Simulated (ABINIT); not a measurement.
## Quasiparticle gap of PbBrCl (P4/nmm) in ABINIT

How does a plane-wave GW calculation on PbBrCl (P4/nmm) run from the first input to the gap?

Main program and level: ABINIT 10.8.3; PBEsol and many-body steps on it, plane waves.

Most raw output is cut from this account.

### 1. The starting structure

The structure is tetragonal, space group P4/nmm (No. 129). Conventional cell: a = 4.703 Å, b = 4.703 Å, c = 7.902 Å, α = 90.00°, β = 90.00°, γ = 90.00°. Nearest to Pb lie 4 Cl at 2.99 Å and 5 Br at 3.18 to 3.48 Å. Nearest to Br lie 5 Pb at 3.18 to 3.48 Å. Nearest to Cl lie 4 Pb at 2.99 Å. Farther neighbours and most contacts between anions are not listed.

The cell and positions are those that the Materials Project relaxed with its own functionals (PBE, PBE+U or r2SCAN), kept fixed.

### 2. Ground state

This step: ABINIT 10.8.3; DFT, PBEsol with spin-orbit coupling, plane waves, norm-conserving pseudopotentials.

The ground-state density comes first.

Contents of run.abi:

```
acell 3*1.0 Angstrom
rprim 
  4.703055000000 0.000000000000 0.000000000000
  0.000000000000 4.703055000000 0.000000000000
  0.000000000000 0.000000000000 7.902407000000
ntypat 3
znucl 82 35 17
natom 6
typat 1 1 2 2 3 3
xred 
  0.500000000000 0.000000000000 0.766938000000
  0.000000000000 0.500000000000 0.233062000000
  0.000000000000 0.500000000000 0.635174000000
  0.500000000000 0.000000000000 0.364826000000
  0.000000000000 0.000000000000 0.000000000000
  0.500000000000 0.500000000000 0.000000000000
pp_dirpath "pseudos"
pseudos "Pb.upf, Br.upf, Cl.upf"
ecut 34
nspinor 2
ngkpt 4 4 2
nshiftk 1
shiftk 0 0 0
kptopt 1
chksymbreak 0
nband 106
occopt 1
tolvrs 1e-10
nstep 60
prtwf 0
optforces 0
optstress 0
indata_prefix "in"
outdata_prefix "out"
tmpdata_prefix "tmp"
```

The run is started by

```sh
$ OMP_NUM_THREADS=1 mpirun -n 8 abinit run.abi > log
```

Wall time 9.9 min (8 MPI ranks of Arm Neoverse V1, shared host); peak memory 1.4 GiB; 79 min of CPU time.

Numbers from this step:

- total energy: -19679.9300 eV
- gap: 2.585 eV
- k of the valence top: 0, 0, 0.5
- k of the conduction bottom: 0.25, 0.25, 0.5
- least direct gap: 2.680 eV

The gap is indirect, with the least direct gap 0.10 eV higher.

### 3. Bands along the symmetry lines

The cheap functional maps the bands first; the places of the edges decide which points the dearer methods must see.

Contents of run.abi:

```
acell 3*1.0 Angstrom
rprim 
  4.703055000000 0.000000000000 0.000000000000
  0.000000000000 4.703055000000 0.000000000000
  0.000000000000 0.000000000000 7.902407000000
ntypat 3
znucl 82 35 17
natom 6
typat 1 1 2 2 3 3
xred 
  0.500000000000 0.000000000000 0.766938000000
  0.000000000000 0.500000000000 0.233062000000
  0.000000000000 0.500000000000 0.635174000000
  0.500000000000 0.000000000000 0.364826000000
  0.000000000000 0.000000000000 0.000000000000
  0.500000000000 0.500000000000 0.000000000000
pp_dirpath "pseudos"
pseudos "Pb.upf, Br.upf, Cl.upf"
ecut 34
nspinor 2
iscf -2
irdden 1
kptopt 0
nkpt 39
kpt 
  0.00000000 0.00000000 0.00000000
  0.00000000 0.12500000 0.00000000
  0.00000000 0.25000000 0.00000000
  0.00000000 0.37500000 0.00000000
  0.00000000 0.50000000 0.00000000
  0.12500000 0.50000000 0.00000000
  0.25000000 0.50000000 0.00000000
  0.37500000 0.50000000 0.00000000
  0.50000000 0.50000000 0.00000000
  0.37500000 0.37500000 0.00000000
  0.25000000 0.25000000 0.00000000
  0.12500000 0.12500000 0.00000000
  0.00000000 0.00000000 0.00000000
  0.00000000 0.00000000 0.12500000
  0.00000000 0.00000000 0.25000000
  0.00000000 0.00000000 0.37500000
  0.00000000 0.00000000 0.50000000
  0.00000000 0.12500000 0.50000000
  0.00000000 0.25000000 0.50000000
  0.00000000 0.37500000 0.50000000
  0.00000000 0.50000000 0.50000000
  0.12500000 0.50000000 0.50000000
  0.25000000 0.50000000 0.50000000
  0.37500000 0.50000000 0.50000000
  0.50000000 0.50000000 0.50000000
  0.37500000 0.37500000 0.50000000
  0.25000000 0.25000000 0.50000000
  0.12500000 0.12500000 0.50000000
  0.00000000 0.00000000 0.50000000
  0.00000000 0.50000000 0.00000000
  0.00000000 0.50000000 0.12500000
  0.00000000 0.50000000 0.25000000
  0.00000000 0.50000000 0.37500000
  0.00000000 0.50000000 0.50000000
  0.50000000 0.50000000 0.00000000
  0.50000000 0.50000000 0.12500000
  0.50000000 0.50000000 0.25000000
  0.50000000 0.50000000 0.37500000
  0.50000000 0.50000000 0.50000000
istwfk *1
nband 108
nbdbuf 6
tolwfr 1e-08
nstep 40
prtwf 0
prtvol 0
indata_prefix "in"
outdata_prefix "out"
tmpdata_prefix "tmp"
```

The job ended after 9.2 min (8 MPI ranks; peak memory 2.2 GiB).

This step gave:

| Quantity | Value |
| --- | --- |
| gap | 2.585 eV |
| k of the valence top | 0, 0, 0.5 |
| k of the conduction bottom | 0.25, 0.25, 0.5 |
| least direct gap | 2.680 eV |

The gap is 2.585 eV, as in the run before at this level.

Electronic bands along the path, in eV, zero at the top of the highest filled band:

```csv
point,band 89,band 90,band 91,band 92,band 93,band 94,band 95,band 96
Γ,-0.38,-0.38,-0.35,-0.35,2.84,2.84,3.40,3.40
halfway,-0.19,-0.19,-0.07,-0.07,2.62,2.62,3.41,3.41
X,-0.17,-0.17,-0.17,-0.17,2.86,2.86,2.86,2.86
halfway,-0.13,-0.13,-0.11,-0.11,3.23,3.23,3.34,3.34
M,-0.03,-0.03,-0.03,-0.03,3.47,3.47,3.47,3.47
halfway,-0.26,-0.26,-0.06,-0.06,2.77,2.77,3.31,3.31
Γ,-0.38,-0.38,-0.35,-0.35,2.84,2.84,3.40,3.40
halfway,-0.24,-0.24,-0.21,-0.21,2.81,2.81,3.14,3.14
Z,-0.09,-0.09,0.00,0.00,2.72,2.72,2.86,2.86
halfway,-0.19,-0.19,-0.06,-0.06,2.96,2.96,3.01,3.01
R,-0.11,-0.11,-0.11,-0.11,2.78,2.78,2.78,2.78
halfway,-0.38,-0.38,-0.25,-0.25,2.86,2.86,3.16,3.16
A,-0.30,-0.30,-0.30,-0.30,3.45,3.45,3.45,3.45
halfway,-0.35,-0.35,-0.10,-0.10,2.58,2.58,3.31,3.31
Z,-0.09,-0.09,0.00,0.00,2.72,2.72,2.86,2.86
jump to X,-0.17,-0.17,-0.17,-0.17,2.86,2.86,2.86,2.86
halfway,-0.17,-0.17,-0.17,-0.17,2.82,2.82,2.82,2.82
R,-0.11,-0.11,-0.11,-0.11,2.78,2.78,2.78,2.78
jump to M,-0.03,-0.03,-0.03,-0.03,3.47,3.47,3.47,3.47
halfway,-0.29,-0.29,-0.29,-0.29,3.47,3.47,3.47,3.47
A,-0.30,-0.30,-0.30,-0.30,3.45,3.45,3.45,3.45
```

### 4. Empty states on the mesh, 2×2×1 mesh, 288 bands

The sums over transitions need many empty states on a uniform mesh; this step solves for them.

Contents of run.abi:

```
acell 3*1.0 Angstrom
rprim 
  4.703055000000 0.000000000000 0.000000000000
  0.000000000000 4.703055000000 0.000000000000
  0.000000000000 0.000000000000 7.902407000000
ntypat 3
znucl 82 35 17
natom 6
typat 1 1 2 2 3 3
xred 
  0.500000000000 0.000000000000 0.766938000000
  0.000000000000 0.500000000000 0.233062000000
  0.000000000000 0.500000000000 0.635174000000
  0.500000000000 0.000000000000 0.364826000000
  0.000000000000 0.000000000000 0.000000000000
  0.500000000000 0.500000000000 0.000000000000
pp_dirpath "pseudos"
pseudos "Pb.upf, Br.upf, Cl.upf"
ecut 34
nspinor 2
ngkpt 2 2 1
nshiftk 1
shiftk 0 0 0
kptopt 1
chksymbreak 0
iscf -2
irdden 1
istwfk *1
nband 288
nbdbuf 26
tolwfr 1e-09
nstep 60
prtvol 0
indata_prefix "in"
outdata_prefix "out"
tmpdata_prefix "tmp"
```

The job ended after 10 min (8 MPI ranks; peak memory 1.1 GiB; 83 min of CPU time).

This step gave:

```yaml
gap: 2.871 eV
k_of_the_valence_top: 0.5, 0.5, 0
k_of_the_conduction_bottom: 0, 0, 0
least_direct_gap: 3.031 eV
k_points_computed: 3
lowest_point_of_the_top_converged_band_above_the_valence_top: 32.07 eV
```

On this mesh the gap is 2.871 eV. The earlier step found 2.585 eV, so this mesh misses an edge.

### 5. Screening, 2×2×1 mesh, 262 bands, screening to 98 eV

The RPA dielectric matrix is built and inverted for each q.

This step: RPA screening on PBEsol with spin-orbit coupling, plane waves, norm-conserving pseudopotentials.

Edit run.abi of step 4 so:

```diff
@@ -25,10 +25,11 @@
 chksymbreak 0
-iscf -2
-irdden 1
 istwfk *1
-nband 288
-nbdbuf 26
-tolwfr 1e-09
-nstep 60
-prtvol 0
+occopt 1
+irdwfk 1
+optdriver 3
+nband 262
+ecuteps 3.6
+inclvkb 0
+awtr 1
+symchi 1
 indata_prefix "in"
```

It took 71 s on 8 MPI ranks; peak memory 6.1 GiB; 9.5 min of CPU time.

This step gave:

```yaml
eps_infinity_with_local_fields_on_this_mesh_along_the_program_s_q_direction: 6.358
the_same_without_local_fields: 7.349
plasma_frequency: 26.94 eV
plane_waves_in_the_screening_matrix: 385
```

Local fields lower ε∞ by 13 %. On a Γ-centred mesh this coarse the value itself is usually too large, while a short band sum pulls it down.

### 6. Self-energy, 2×2×1 mesh, 262 bands, screening to 98 eV

The self-energy is evaluated for the states that the input lists, and the levels follow from it, in one-shot runs by the linearised quasiparticle equation.

This step: G0W0 on PBEsol with spin-orbit coupling, plane waves, norm-conserving pseudopotentials.

Edit run.abi of step 5 so:

```diff
@@ -28,8 +28,19 @@
 irdwfk 1
-optdriver 3
+optdriver 4
 nband 262
+gwcalctyp 0
+ecutsigx 34
+symsigma 0
+nkptgw 3
+kptgw 
+  0.5000000000 0.5000000000 0.0000000000
+  0.0000000000 0.0000000000 0.0000000000
+  0.5000000000 0.0000000000 0.0000000000
+bdgw 
+  89 96
+  89 96
+  89 96
 ecuteps 3.6
-inclvkb 0
-awtr 1
-symchi 1
+irdscr 1
+ppmodel 1
 indata_prefix "in"
```

Wall time 66 s (8 MPI ranks); peak memory 4.4 GiB.

Numbers from this step:

```
G0W0 gap on the points computed              : 4.634 eV
starting gap on the mesh                     : 2.871 eV
k of the valence top                         : 0.5, 0.5, 0
k of the conduction bottom                   : 0, 0, 0
Z at the valence top                         : 0.789
Z at the conduction bottom                   : 0.812
least direct G0W0 gap on the computed points : 4.717 eV
```

The gap on the mesh goes from 2.87 eV to 4.63 eV, a correction of +1.76 eV. The start differs from the 2.58 eV found before because the two sample other k points.

Limits: finite bands, cutoff and mesh; screening head approximate; coarse k mesh. v1 is the top filled band, c1 the lowest empty one. Levels before and after the correction, in eV, zero at the valence-band top of each column:

```csv
,conduction bottom,valence top
Kohn-Sham,2.87,0.00
G0W0,4.63,0.00
```

```csv
,level,energy (eV)
Kohn-Sham,(0.5 0.5 0) v3-v1,0.000
Kohn-Sham,(0.5 0.5 0) c1-c3,3.501
Kohn-Sham,Γ v3,-0.344
Kohn-Sham,Γ v2-v1,-0.318
Kohn-Sham,Γ c1-c2,2.871
Kohn-Sham,Γ c3,3.430
G0W0,(0.5 0.5 0) v3-v1,0.000
G0W0,(0.5 0.5 0) c1-c3,5.345
G0W0,Γ v3,-0.523
G0W0,Γ v2-v1,-0.388
G0W0,Γ c1-c2,4.634
G0W0,Γ c3,5.241
```

### 7. Where the time went

Times are wall times on 8 MPI ranks of Arm Neoverse V1, shared host, good to a factor of about two.

```csv
step,time,share,memory (GiB)
ground state,9.9 min,31 %,1.4
bands along the symmetry lines,9.2 min,29 %,2.2
empty states on the mesh,10 min,33 %,1.1
screening,71 s,4 %,6.1
self-energy,66 s,3 %,4.4
```

### 8. What came out

| Quantity | Value |
| --- | --- |
| PBEsol gap | 2.58 eV, indirect |
| G0W0 gap on the mesh | 4.63 eV |
| G0W0 gap over the zone (rigid shift) | 4.35 eV |
| GW settings | 2×2×1 mesh, 262 bands, screening to 98 eV, Godby-Needs plasmon pole |
| known limits | not at the basis limit; screening head approximate; coarse k mesh |

What this shows: G0W0 moves the gap on the mesh from 2.87 eV to 4.63 eV (+1.76 eV), with Z of 0.79 and 0.81 at the edges. The mesh misses the band edges by 0.29 eV in all; a rigid shift gives 4.35 eV for the zone. Local fields lower the RPA ε∞ on this mesh from 7.35 to 6.36; a Γ-centred mesh this coarse tends to raise both, most where the direct gap is narrow, while a short band sum lowers them. Bands and cutoff are finite, so the gap is not at the basis limit. The miss can reach some tenths of an eV and take either sign; the mesh is an error of its own. A denser mesh or path gives a starting gap of 2.58 eV: the GW mesh misses a band edge, so its gaps are not the fundamental one. The 2×2×1 mesh is coarse for this cell, which bears on the long-range parts of exchange and screening. The long-wavelength limit of the screening leaves out the non-local commutator, which shifts ε∞.

[Paths, hosts, dates, memory and timing lines, banners, echoed tables and standing remarks are left out of the program output.]

[Logs are printed without paths, hosts, clocks, repeated set-up lines and the standing remarks that a program may print on its own settings, such as how far it seeks lower states.]

[Runs of the session that timed out or met a known fault of the program may be left out.]

[Hosts, paths, dates, database ids (printed as entryN), source tags and the programs' standing remarks are cut or masked in the printed files.]

[G0W0 gaps are taken among the corrected bands and points alone; a level outside them can change the order at an edge.]

[Where the unnamed code stands beside ABINIT at settings called matched, ABINIT's density can come from a denser mesh and the files from another edition; pairs whose starting gaps differed by over 0.03 eV were left out, so agreement reads better than it is.]
